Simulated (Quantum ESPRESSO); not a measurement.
Computed results, one entry a study.

### C (Diamond): converging a phonon run

It takes space group Fd-3m (No. 227, cubic). The conventional cell has a = 3.537 Å, b = 3.537 Å, c = 3.537 Å, α = 90.00°, β = 90.00°, γ = 90.00°. Nearest to C lie 4 C at 1.53 Å.

```
C
1.0
    -1.76874    0.00000    1.76874
     0.00000    1.76874    1.76874
    -1.76874    1.76874    0.00000
C
2
Direct
  0.50000 0.50000 0.50000
  0.25000 0.25000 0.25000
```

| Property | Result |
| --- | --- |
| method | DFT LDA, scalar-relativistic, plane waves, PseudoDojo norm-conserving pseudopotentials |
| program | Quantum ESPRESSO 7.5 |
| settings of one run | cutoff 90 Ry, 12×12×12 k-mesh, fixed occupations, response threshold 1.00e-18, field response on, q point (0, 0, 0) |
| notes | These are harmonic frequencies at zero temperature: anharmonic shifts and linewidths and thermal expansion are left out. |
| space group after relaxation | Fd-3m |
| volume per atom | 5.53 Å³ |
| gap on the k-mesh | 4.22 eV |
| highest optical zone-centre mode (no LO-TO term) | 1322 cm⁻¹ |
| mean high-frequency dielectric constant | 5.71 |
| imaginary optical modes at the zone centre (no q mesh in this session) | none |
| shift between the two tightest values of k divisions | 0 cm⁻¹ |

The step to the tightest k divisions moves no mode (acoustic ones at Γ apart) by more than 0.05 cm⁻¹, and from k divisions 8 on these modes hold within 1 cm⁻¹ of the tightest run. Over the series in k divisions the highest listed mode runs from 1321.8 to 1350.2 cm⁻¹ and the CPU time spans a factor of 10.

Measured cost of this study's runs, whether or not they are used above (LDA, C, 2 atoms), on shared hosts:

| program | run | k-mesh | cutoff | hardware | runs | wall time |
| --- | --- | --- | --- | --- | --- | --- |
| Quantum ESPRESSO's pw.x | SCF | 4×4×4 to 16×16×16 | 90 Ry | 4 MPI ranks of Arm Neoverse V1 | 8 | 0.95 to 4.8 s each |
| Quantum ESPRESSO's pw.x | cell relaxation | 10×10×10 | 108 Ry | 4 MPI ranks of Arm Neoverse V1 | 1 | 6.2 s |
| Quantum ESPRESSO's ph.x | phonons by linear response | 12×12×12 to 16×16×16 | 90 Ry | 4 MPI ranks of Arm Neoverse V1 | 4 | 24 to 49 s each |
| Quantum ESPRESSO's dynmat.x | zone-centre modes, IR and Raman | 12×12×12 | 90 Ry | 1 thread of Arm Neoverse V1 | 1 | 0.45 s |
| Quantum ESPRESSO's ph.x | phonons by linear response (altered settings) | 4×4×4 to 10×10×10 | 90 Ry | 4 MPI ranks of Arm Neoverse V1 | 4 | 4.6 to 17 s each |

Each time is that of one step. Some steps read the files of earlier runs, which need not all be listed here.

[Host names and launcher messages were left out of these logs when they were recorded.]

[Logs are printed without paths, hosts, clocks, repeated set-up lines and the standing remarks that a program may print on its own settings, such as how far it seeks lower states.]

[Hosts, paths, dates, database ids (printed as entryN), source tags and the programs' standing remarks are cut or masked in the printed files.]
